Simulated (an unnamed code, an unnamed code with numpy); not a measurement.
# Electron–phonon renormalisation of the gap of C (Diamond), part 3 of 4

Aim: by how much do lattice vibrations shift the gap of C (Diamond) at 0 K and on heating?

unnamed code; DFT PBE, scalar-relativistic, plane waves, PAW.

So far, gap on the ground-state mesh (eV): step 2 (the cell as tabulated) 4.16; step 6 (frozen phonon, amplitude 0.11409 amu½ Å) 3.40; step 9 (phonons) 4.16. Also highest frequency (cm⁻¹): step 9 1317.

## (11) Displaced supercell, sign 1

All modes are displaced at once by their r.m.s. amplitudes at 0 K with random signs.

input.yaml reads:

```yaml
crystal:
  lattice:
    - [0.0, 5.35011, 5.35011]
    - [5.35011, 0.0, 5.35011]
    - [5.35011, 5.35011, 0.0]
  atoms:
    - { symbol: C, position: [0.1618690081, 0.1599181621, 0.1769445742] }
    - { symbol: C, position: [0.5051103579, 0.1682098959, 0.1611788046] }
    - { symbol: C, position: [0.8310185453, 0.1745162837, 0.1625355368] }
    - { symbol: C, position: [0.1741623982, 0.4958681604, 0.1696927959] }
    - { symbol: C, position: [0.4999780127, 0.5039127834, 0.1667346883] }
    - { symbol: C, position: [0.8297349874, 0.5042190217, 0.1697851516] }
    - { symbol: C, position: [0.1659695729, 0.830847324, 0.1754827403] }
    - { symbol: C, position: [0.505585441, 0.8258763746, 0.1674514605] }
    - { symbol: C, position: [0.8374676013, 0.8301575669, 0.1670674574] }
    - { symbol: C, position: [0.1586759785, 0.175143137, 0.4906722683] }
    - { symbol: C, position: [0.4983846787, 0.1471963504, 0.5108390682] }
    - { symbol: C, position: [0.8329347584, 0.1766505736, 0.4974204533] }
    - { symbol: C, position: [0.165123031, 0.4964144155, 0.5163815782] }
    - { symbol: C, position: [0.4861531474, 0.4998563372, 0.5071836053] }
    - { symbol: C, position: [0.836080776, 0.4997351321, 0.5011303486] }
    - { symbol: C, position: [0.1607876682, 0.8416627362, 0.4964632887] }
    - { symbol: C, position: [0.5033226165, 0.8255760964, 0.5050034874] }
    - { symbol: C, position: [0.8366687309, 0.8390015292, 0.4918014089] }
    - { symbol: C, position: [0.1762311726, 0.162485413, 0.8264669348] }
    - { symbol: C, position: [0.4900877781, 0.1752476762, 0.8292206037] }
    - { symbol: C, position: [0.8319581493, 0.1718451114, 0.8401215923] }
    - { symbol: C, position: [0.1695495172, 0.5062677994, 0.8293392439] }
    - { symbol: C, position: [0.5021567459, 0.5020629787, 0.8340403945] }
    - { symbol: C, position: [0.8309851849, 0.5012470202, 0.8361420608] }
    - { symbol: C, position: [0.1559312896, 0.8402663476, 0.8306913137] }
    - { symbol: C, position: [0.50502263, 0.8316860825, 0.8304812847] }
    - { symbol: C, position: [0.8318441931, 0.829820343, 0.832732568] }
    - { symbol: C, position: [0.2531229761, 0.2484908751, 0.2447187749] }
    - { symbol: C, position: [0.57371254, 0.248219871, 0.2584073086] }
    - { symbol: C, position: [0.9198930522, 0.245389547, 0.2568741028] }
    - { symbol: C, position: [0.247813029, 0.5791160171, 0.2559781522] }
    - { symbol: C, position: [0.5868715799, 0.580093099, 0.2434889304] }
    - { symbol: C, position: [0.9181349816, 0.5834500683, 0.2573003178] }
    - { symbol: C, position: [0.2567815722, 0.9177914231, 0.2481138774] }
    - { symbol: C, position: [0.5873891338, 0.9108594581, 0.2484185004] }
    - { symbol: C, position: [0.922192999, 0.9154817152, 0.2576320358] }
    - { symbol: C, position: [0.2539424733, 0.2468273176, 0.5753755396] }
    - { symbol: C, position: [0.5765524565, 0.2641017641, 0.5774714712] }
    - { symbol: C, position: [0.9211515689, 0.249844102, 0.5760071764] }
    - { symbol: C, position: [0.2500112642, 0.597147859, 0.5801933812] }
    - { symbol: C, position: [0.5789539478, 0.5798578575, 0.5933609837] }
    - { symbol: C, position: [0.9091438119, 0.5789535923, 0.5939713383] }
    - { symbol: C, position: [0.2457604726, 0.9172991242, 0.5711909383] }
    - { symbol: C, position: [0.5798133643, 0.9159346938, 0.5818906717] }
    - { symbol: C, position: [0.908184264, 0.9174759354, 0.5863857344] }
    - { symbol: C, position: [0.2622377731, 0.2397406883, 0.9075350065] }
    - { symbol: C, position: [0.5822474985, 0.2637457637, 0.902823869] }
    - { symbol: C, position: [0.9272297776, 0.2453201641, 0.9120443134] }
    - { symbol: C, position: [0.2614641753, 0.5834887055, 0.9144589821] }
    - { symbol: C, position: [0.5765477063, 0.5799219185, 0.9252336021] }
    - { symbol: C, position: [0.916501482, 0.579529124, 0.9173248831] }
    - { symbol: C, position: [0.2554738964, 0.9021108849, 0.9196209533] }
    - { symbol: C, position: [0.5732337585, 0.9277996928, 0.9061042746] }
    - { symbol: C, position: [0.9228444741, 0.9163180862, 0.9150701679] }
kpoints:
  mp_grid: { grid: [2, 2, 2] }
hamiltonian:
  xc: pbe
scf:
  occupations: { method: gaussian, width: 0.01 }
  n_extra_bands: 13
output:
  stress: true
  eigenvalues: true
  eigenstates:
    kpoints:
      - [0.0, 0.0, 0.0]
      - [0.0, 0.088699932, 0.088699932]
      - [0.088699932, 0.0, 0.088699932]
      - [0.088699932, 0.088699932, 0.0]
```

Run with:

```
> dft run input.yaml --threads 8 --pin off --max-ram 16384MiB --backend cpu --events-out ev --progress --plain --runs-dir out
```

Numbers of over 12 decimals in the logs are rounded to 6 here.

The log of the run:

```text
[...]
Crystal: 54 atoms, lattice volume = 306.280 Å³
Basis set: ecut = 420 eV, 5961 PW (Γ)
Bands: 121, of which v1, the nominal top of the filled ones, is band 108 counted from 1 (107 counted from 0)
Symmetry: 1 space group operations
[...]
k-points: 8
[...]
SCF iter   1: F=—  HF=-13538.450278 eV  |F-HF|=—  |Δ(HF+E_count)|=         —  Δρ=2.94e-3  dr2=2.15e-2  ethr=1.77e-3  ⟨swp⟩=6.0  Hψ=4545  notcnv=0  defer=3
[...]
SCF iter   6: F=-13538.452997 eV  HF=-13538.452997 eV  |F-HF|=9.46e-9  |Δ(HF+E_count)|=   1.55e-7  Δρ=4.87e-6  dr2=5.36e-8  ethr=4.63e-11  ⟨swp⟩=11.6  Hψ=4549  notcnv=0
SCF 1 converged in 6 iterations: F = -13538.452997 eV  dr2 = 5.36e-8
[...]
SCF converged after 6 iterations
Free energy (F): -13538.452997 eV
[...]
Internal energy: -13538.452997 eV  (E = F + TS)
E sigma→0 (E₀):  -13538.452997 eV
Fermi energy:    15.357073 eV
[...]
--- Stress (GPa, compression-positive) ---
        5.342941      -0.286672      -0.179357
       -0.286671       4.872083       0.528238
       -0.179357       0.528238       5.069791
  P = ⅓ Tr σ = 5.0949 GPa (50.949 kbar)
--- Band table (eV; the first three rows and the last of 8) ---
  k-point 0: bands = [... 104 lower, 11.6593, 13.1789, 13.4370, 13.6672, 17.0469, 17.0812, 17.2498, 17.3841, ... 9 higher]
  k-point 1: bands = [... 104 lower, 12.1024, 12.3093, 12.4431, 12.5868, 17.9738, 18.2106, 18.3515, 18.4072, ... 9 higher]
  k-point 2: bands = [... 104 lower, 12.1134, 12.2569, 12.4111, 12.5844, 17.9628, 18.1176, 18.3299, 18.3749, ... 9 higher]
  k-point 7: bands = [... 104 lower, 12.1586, 12.3901, 12.6172, 12.6401, 18.1408, 18.2322, 18.2608, 18.3441, ... 9 higher]
```

Wall time 7.5 s (8 threads of Arm Neoverse V2, shared host); peak memory 1.8 GiB.

Numbers from this step:

- free energy: -13538.4530 eV
- pressure: 5.095 GPa
- energy per atom: -250.7121 eV

From the run's Fermi level; bands 1 to 108 are filled. Levels at the listed points:

| k1 | k2 | k3 | band 106 (eV) | band 107 (eV) | band 108 (eV) | band 109 (eV) | band 110 (eV) | band 111 (eV) |
| --- | --- | --- | --- | --- | --- | --- | --- | --- |
| 0 | 0 | 0 | -2.178 | -1.92 | -1.69 | 1.69 | 1.724 | 1.893 |
| 0 | 0.0887 | 0.0887 | -2.304 | -1.997 | -1.836 | 1.756 | 1.82 | 2.017 |
| 0.0887 | 0 | 0.0887 | -2.282 | -2.057 | -1.798 | 1.755 | 1.823 | 1.982 |
| 0.0887 | 0.0887 | 0 | -2.282 | -2.058 | -1.799 | 1.796 | 1.828 | 1.974 |

The run ends at a pressure of 5.09 GPa.

## (12) Thermal line, sign -1

The mirror configuration, which cancels the odd orders.

input.yaml reads:

```yaml
crystal:
  lattice:
    - [0.0, 5.35011, 5.35011]
    - [5.35011, 0.0, 5.35011]
    - [5.35011, 5.35011, 0.0]
  atoms:
    - { symbol: C, position: [0.1714643252, 0.1734151713, 0.1563887591] }
    - { symbol: C, position: [0.4948896421, 0.1651234374, 0.1721545288] }
    - { symbol: C, position: [0.8356481214, 0.1588170497, 0.1707977965] }
    - { symbol: C, position: [0.1591709352, 0.5041318396, 0.1636405375] }
    - { symbol: C, position: [0.5000219873, 0.4960872166, 0.1665986451] }
    - { symbol: C, position: [0.8369316793, 0.4957809783, 0.1635481818] }
    - { symbol: C, position: [0.1673637604, 0.8358193427, 0.157850593] }
    - { symbol: C, position: [0.494414559, 0.840790292, 0.1658818728] }
    - { symbol: C, position: [0.8291990654, 0.8365090998, 0.166265876] }
    - { symbol: C, position: [0.1746573548, 0.1581901963, 0.5093277317] }
    - { symbol: C, position: [0.5016153213, 0.1861369829, 0.4891609318] }
    - { symbol: C, position: [0.8337319083, 0.1566827597, 0.5025795467] }
    - { symbol: C, position: [0.1682103023, 0.5035855845, 0.4836184218] }
    - { symbol: C, position: [0.5138468526, 0.5001436628, 0.4928163947] }
    - { symbol: C, position: [0.8305858907, 0.5002648679, 0.4988696514] }
    - { symbol: C, position: [0.1725456652, 0.8250039304, 0.5035367113] }
    - { symbol: C, position: [0.4966773835, 0.8410905703, 0.4949965126] }
    - { symbol: C, position: [0.8299979358, 0.8276651375, 0.5081985911] }
    - { symbol: C, position: [0.1571021607, 0.1708479203, 0.8401997319] }
    - { symbol: C, position: [0.5099122219, 0.1580856571, 0.837446063] }
    - { symbol: C, position: [0.8347085174, 0.1614882219, 0.8265450743] }
    - { symbol: C, position: [0.1637838162, 0.4937322006, 0.8373274228] }
    - { symbol: C, position: [0.4978432541, 0.4979370213, 0.8326262721] }
    - { symbol: C, position: [0.8356814818, 0.4987529798, 0.8305246058] }
    - { symbol: C, position: [0.1774020437, 0.8264003191, 0.835975353] }
    - { symbol: C, position: [0.49497737, 0.8349805842, 0.836185382] }
    - { symbol: C, position: [0.8348224736, 0.8368463236, 0.8339340987] }
    - { symbol: C, position: [0.2468770239, 0.2515091249, 0.2552812251] }
    - { symbol: C, position: [0.5929541267, 0.251780129, 0.2415926914] }
    - { symbol: C, position: [0.9134402812, 0.254610453, 0.2431258972] }
    - { symbol: C, position: [0.252186971, 0.5875506496, 0.2440218478] }
    - { symbol: C, position: [0.5797950868, 0.5865735676, 0.2565110696] }
    - { symbol: C, position: [0.9151983518, 0.5832165984, 0.2426996822] }
    - { symbol: C, position: [0.2432184278, 0.9155419102, 0.2518861226] }
    - { symbol: C, position: [0.5792775329, 0.9224738752, 0.2515814996] }
    - { symbol: C, position: [0.9111403344, 0.9178516181, 0.2423679642] }
    - { symbol: C, position: [0.2460575267, 0.2531726824, 0.591291127] }
    - { symbol: C, position: [0.5901142102, 0.2358982359, 0.5891951955] }
    - { symbol: C, position: [0.9121817644, 0.250155898, 0.5906594902] }
    - { symbol: C, position: [0.2499887358, 0.5695188076, 0.5864732855] }
    - { symbol: C, position: [0.5877127188, 0.5868088092, 0.573305683] }
    - { symbol: C, position: [0.9241895214, 0.5877130744, 0.5726953284] }
    - { symbol: C, position: [0.2542395274, 0.9160342091, 0.5954757284] }
    - { symbol: C, position: [0.5868533023, 0.9173986396, 0.584775995] }
    - { symbol: C, position: [0.9251490694, 0.9158573979, 0.5802809322] }
    - { symbol: C, position: [0.2377622269, 0.2602593117, 0.9257983268] }
    - { symbol: C, position: [0.5844191681, 0.2362542363, 0.9305094643] }
    - { symbol: C, position: [0.9061035557, 0.2546798359, 0.9212890199] }
    - { symbol: C, position: [0.2385358247, 0.5831779612, 0.9188743513] }
    - { symbol: C, position: [0.5901189603, 0.5867447482, 0.9080997313] }
    - { symbol: C, position: [0.9168318514, 0.5871375427, 0.9160084502] }
    - { symbol: C, position: [0.2445261036, 0.9312224484, 0.91371238] }
    - { symbol: C, position: [0.5934329082, 0.9055336405, 0.9272290587] }
    - { symbol: C, position: [0.9104888592, 0.9170152471, 0.9182631654] }
kpoints:
  mp_grid: { grid: [2, 2, 2] }
hamiltonian:
  xc: pbe
scf:
  occupations: { method: gaussian, width: 0.01 }
  n_extra_bands: 13
output:
  stress: true
  eigenvalues: true
  eigenstates:
    kpoints:
      - [0.0, 0.0, 0.0]
      - [0.0, 0.088699932, 0.088699932]
      - [0.088699932, 0.0, 0.088699932]
      - [0.088699932, 0.088699932, 0.0]
```

The log of the run:

```text
[...]
Crystal: 54 atoms, lattice volume = 306.280 Å³
Basis set: ecut = 420 eV, 5961 PW (Γ)
Bands: 121, of which v1, the nominal top of the filled ones, is band 108 counted from 1 (107 counted from 0)
Symmetry: 1 space group operations
[...]
k-points: 8
[...]
k-point 0: bands = [... 104 lower, 11.5561, 13.2218, 13.4446, 13.6483, 16.9684, 17.1646, 17.2215, 17.3443, ... 9 higher]
  k-point 1: bands = [... 104 lower, 12.2560, 12.3682, 12.5366, 12.6992, 18.0408, 18.2142, 18.4035, 18.4113, ... 9 higher]
  k-point 2: bands = [... 104 lower, 12.1809, 12.3253, 12.4876, 12.6867, 18.0933, 18.1830, 18.2738, 18.3699, ... 9 higher]
  k-point 7: bands = [... 104 lower, 12.1324, 12.2599, 12.3832, 12.6758, 18.0016, 18.1978, 18.2890, 18.3424, ... 9 higher]
[key lines of the parts left out:]
SCF converged after 6 iterations
Free energy (F): -13538.611114 eV
Fermi energy:    15.308347 eV
P = ⅓ Tr σ = 4.9222 GPa (49.222 kbar)
```

The job ended after 7.7 s (8 threads; peak memory 1.8 GiB; 57 s of CPU time).

Numbers from this step:

```yaml
free_energy: -13538.6111 eV
pressure: 4.922 GPa
energy_per_atom: -250.7150 eV
```

The run ends at a pressure of 4.92 GPa.

## (13) The gap's renormalisation

Each thermal configuration displaces all atoms of the supercell along all modes at once, with r.m.s. amplitudes and random signs, and is paired with its mirror image. A pair's edges are averaged and taken against the cell at rest. The pairs give the spread. Only the first pair of displaced runs is shown.

This step: DFT PBE, scalar-relativistic, plane waves, PAW (unnamed code with numpy post-processing).

This step gave:

```yaml
gap_at_rest: 4.135 eV
modes_left_out: 0
atoms: 54
zero_point_renormalisation: -478.4 meV
```

Fixed cell; edges from the mean electrostatic potential; means over the degenerate sets; no Froehlich term for waves longer than the supercell. Renormalisation, by row:

| T (K) | pairs of lines | gap shift (meV) | standard error (meV) | valence edge (meV) | conduction edge (meV) | potential energy (meV/atom) | harmonic value (meV/atom) | pressure change (GPa) |
| --- | --- | --- | --- | --- | --- | --- | --- | --- |
| 0 | 4 | -478.4 | 4.8 | 110.8 | -367.6 | 89.59 | 89.48 | 3.23 |
| 300 | 4 | -481.8 | 4.8 | 110.6 | -371.1 | 92.12 | 92.04 | 3.27 |
| 600 | 4 | -531.8 | 5.5 | 119.8 | -412 | 109.8 | 109.8 | 3.74 |

Electron-phonon part at fixed cell. Gap against temperature:

| temperature (K) | gap (eV) |
| --- | --- |
| 0 | 3.66 |
| 300 | 3.65 |
| 600 | 3.60 |

## (14) Another volume, V/V0 0.985

A slightly different volume, for the modes' and the gap's change with it.

This step: DFT PBE, scalar-relativistic, plane waves, PAW (unnamed code).

System of this step: C (Diamond). Symmetry: Fd-3m, No. 227, cubic system. Conventional cell: a = 3.549 Å, b = 3.549 Å, c = 3.549 Å, α = 90.00°, β = 90.00°, γ = 90.00°. Nearest to C lie 4 C at 1.54 Å.

input.yaml reads:

```yaml
crystal:
  lattice:
    - [0.0, 1.7744081905, 1.7744081905]
    - [1.7744081905, 0.0, 1.7744081905]
    - [1.7744081905, 1.7744081905, 0.0]
  atoms:
    - { symbol: C, position: [0.5, 0.5, 0.5] }
    - { symbol: C, position: [0.75, 0.75, 0.75] }
kpoints:
  mp_grid: { grid: [12, 12, 12] }
hamiltonian:
  xc: pbe
scf:
  occupations: { method: fixed }
output:
  forces: true
  stress: true
  eigenvalues: true
```

The log of the run:

```text
[...]
Crystal: 2 atoms, lattice volume = 11.174 Å³
Basis set: ecut = 420 eV, 229 PW (Γ), exchange–correlation on 36×36×36 points (8 copies of the dense FFT grid, shifted against one another)
Bands: 8, of which v1, the nominal top of the filled ones, is band 4 counted from 1 (3 counted from 0)
Symmetry: 48 space group operations
[...]
k-points: 72 of 1728
[...]
SCF iter   1: F=—  HF=-501.609879 eV  |F-HF|=—  |Δ(HF+E_count)|=         —  Δρ=1.73e-3  dr2=5.59e-5  ethr=1.77e-3  ⟨swp⟩=3.9  Hψ=3411  notcnv=0  defer=115
[...]
SCF iter   6: F=-501.610050 eV  HF=-501.610050 eV  |F-HF|=4.76e-11  |Δ(HF+E_count)|=   1.17e-9  Δρ=1.37e-6  dr2=1.24e-10  ethr=5.15e-11  ⟨swp⟩=3.9  Hψ=2838  notcnv=0
SCF 1 converged in 6 iterations: F = -501.610050 eV  dr2 = 1.24e-10
[...]
SCF converged after 6 iterations
Free energy (F): -501.610050 eV
[...]
Internal energy: -501.610050 eV  (E = F + TS)
E sigma→0 (E₀):  -501.610050 eV
Fermi energy:    13.590129 eV
[...]
--- Stress (GPa, compression-positive) ---
        8.599961      -0.000000       0.000000
       -0.000000       8.599961       0.000000
        0.000000      -0.000000       8.599961
  P = ⅓ Tr σ = 8.6000 GPa (86.000 kbar)
--- Band table (eV; the first three rows and the last of 72) ---
[...]
```

It took 0.19 s on 8 threads; peak memory 0.24 GiB.

This step gave:

```
free energy                         : -501.6100 eV
pressure                            : 8.600 GPa
energy per atom                     : -250.8050 eV
volume per atom                     : 5.587 Å³/atom
gap on the ground-state mesh        : 4.195 eV
direct gap on the ground-state mesh : 5.636 eV
```

For the gap on the ground-state mesh, step 2 gave 4.16 eV; this run, with occupations fixed and V/V0 0.985, gives 4.20 eV.

## (15) Band edges at this volume, V/V0 0.985

input.yaml, the sections that differ from step 14:

```yaml
scf:
  occupations: { method: gaussian, width: 0.01 }
  n_extra_bands: 8
output:
  eigenvalues: true
  eigenstates: { kpoints: [[0.0, 0.0, 0.0], [0.0, 0.362899977, 0.362899977]] }
checkpoint:
  read: start.run
  write: ck
  compress: false
  write_wavefunctions: false
  write_every: 100000
# crystal, kpoints, hamiltonian: as in step 14
```

The log of the run:

```text
[...]
Crystal: 2 atoms, lattice volume = 11.174 Å³
Basis set: ecut = 420 eV, 229 PW (Γ)
Bands: 12, of which v1, the nominal top of the filled ones, is band 4 counted from 1 (3 counted from 0)
Symmetry: 48 space group operations
[...]
k-points: 72 of 1728
[...]
SCF iter   6: F=-501.610048 eV  HF=-501.610048 eV  |F-HF|=1.14e-13  |Δ(HF+E_count)|=    0.00e0  Δρ=6.12e-10  dr2=7.46e-18  ethr=1.00e-12  ⟨swp⟩=1.0  Hψ=2016  notcnv=0
SCF 1 converged in 6 iterations: F = -501.610048 eV  dr2 = 7.46e-18
[...]
SCF converged after 6 iterations
Free energy (F): -501.610048 eV
[...]
Internal energy: -501.610048 eV  (E = F + TS)
E sigma→0 (E₀):  -501.610048 eV
Fermi energy:    15.687837 eV
[...]
--- Band table (eV; the first three rows and the last of 72) ---
  k-point 0: bands = [-8.0925, 13.5901, 13.5901, 13.5901, 19.2263, 19.2263, 19.2263, 27.2148, ... 4 higher]
  k-point 1: bands = [-7.8983, 12.3481, 13.2620, 13.2620, 19.6575, 19.6575, 19.9587, 27.3703, ... 4 higher]
  k-point 2: bands = [-7.3179, 9.7900, 12.5495, 12.5495, 20.5890, 20.5890, 21.0810, 27.8160, ... 4 higher]
  k-point 71: bands = [1.5311, 1.5311, 5.1327, 5.1327, 24.2837, 24.2837, 26.0913, 26.0913, ... 4 higher]
```

Wall time 0.26 s (8 threads); peak memory 0.24 GiB; 0.83 s of CPU time.

From the run's Fermi level; bands 1 to 4 are filled. Levels at the listed points:

| k1 | k2 | k3 | band 2 (eV) | band 3 (eV) | band 4 (eV) | band 5 (eV) | band 6 (eV) | band 7 (eV) |
| --- | --- | --- | --- | --- | --- | --- | --- | --- |
| 0 | 0 | 0 | -2.098 | -2.098 | -2.098 | 3.538 | 3.538 | 3.538 |
| 0 | 0.3629 | 0.3629 | -10.33 | -7.814 | -7.814 | 2.072 | 4.957 | 12.91 |

## (16) Phonons, V/V0 0.985

input.yaml, the sections that differ from step 15:

```yaml
scf:
  occupations: { method: fixed }
output:
  eigenvalues: true
phonons:
  method: dfpt
  qmesh: [3, 3, 3]
  temperatures: { t_max: 1000, t_step: 50 }
  qpath:
    path:
      - [[0.0, 0.0, 0.0], [0.5, 0.0, 0.5], [0.625, 0.25, 0.625]]
      - [[0.375, 0.375, 0.75], [0.0, 0.0, 0.0], [0.5, 0.5, 0.5], [0.5, 0.25, 0.75], [0.5, 0.0, 0.5]]
    npoints: 10
# crystal, kpoints, hamiltonian: as in step 15
# checkpoint: removed
```

The log of the run:

```text
[...]
Crystal: 2 atoms, lattice volume = 11.174 Å³
Basis set: ecut = 420 eV, 229 PW (Γ), exchange–correlation on 40×40×40 points (8 copies of the dense FFT grid, shifted against one another)
Bands: 8, of which v1, the nominal top of the filled ones, is band 4 counted from 1 (3 counted from 0)
Symmetry: 48 space group operations
k-points: 72 of 1728
[...]
E sigma→0 (E₀):  -501.610050 eV
Fermi energy:    13.590139 eV
[...]
--- Band table (eV; the first three rows and the last of 72) ---
[...]
ASR residual: 5.245e-5 → 0.000e0 eV/Å²; symmetrization residual: 5.684e-14 eV/Å²
  ASR residual per site (eV/Å²): 5.25e-5 5.25e-5
  Γ frequencies (cm⁻¹): 0.00 0.00 0.00 1314.89 1314.89 1314.89
--- Phonons (arbitrary-q DFPT): 4 irreducible q on the 3×3×3 mesh ---
[...]
interpolated dispersion: 62 rows × 6 modes
[...]
[key lines of the parts left out:]
SCF converged after 7 iterations
Free energy (F): -501.610050 eV
```

Run time: 3.6 s. Hardware: 8 threads; peak memory 0.5 GiB; 23 s of CPU time.

[end of part 3 of 4]

[Launcher and loader lines and one remark on files are left out of these logs.]

[Logs are printed without paths, hosts, clocks, repeated set-up lines and the standing remarks that a program may print on its own settings, such as how far it seeks lower states.]

[Hosts, paths, dates, database ids (printed as entryN), source tags and the programs' standing remarks are cut or masked in the printed files.]
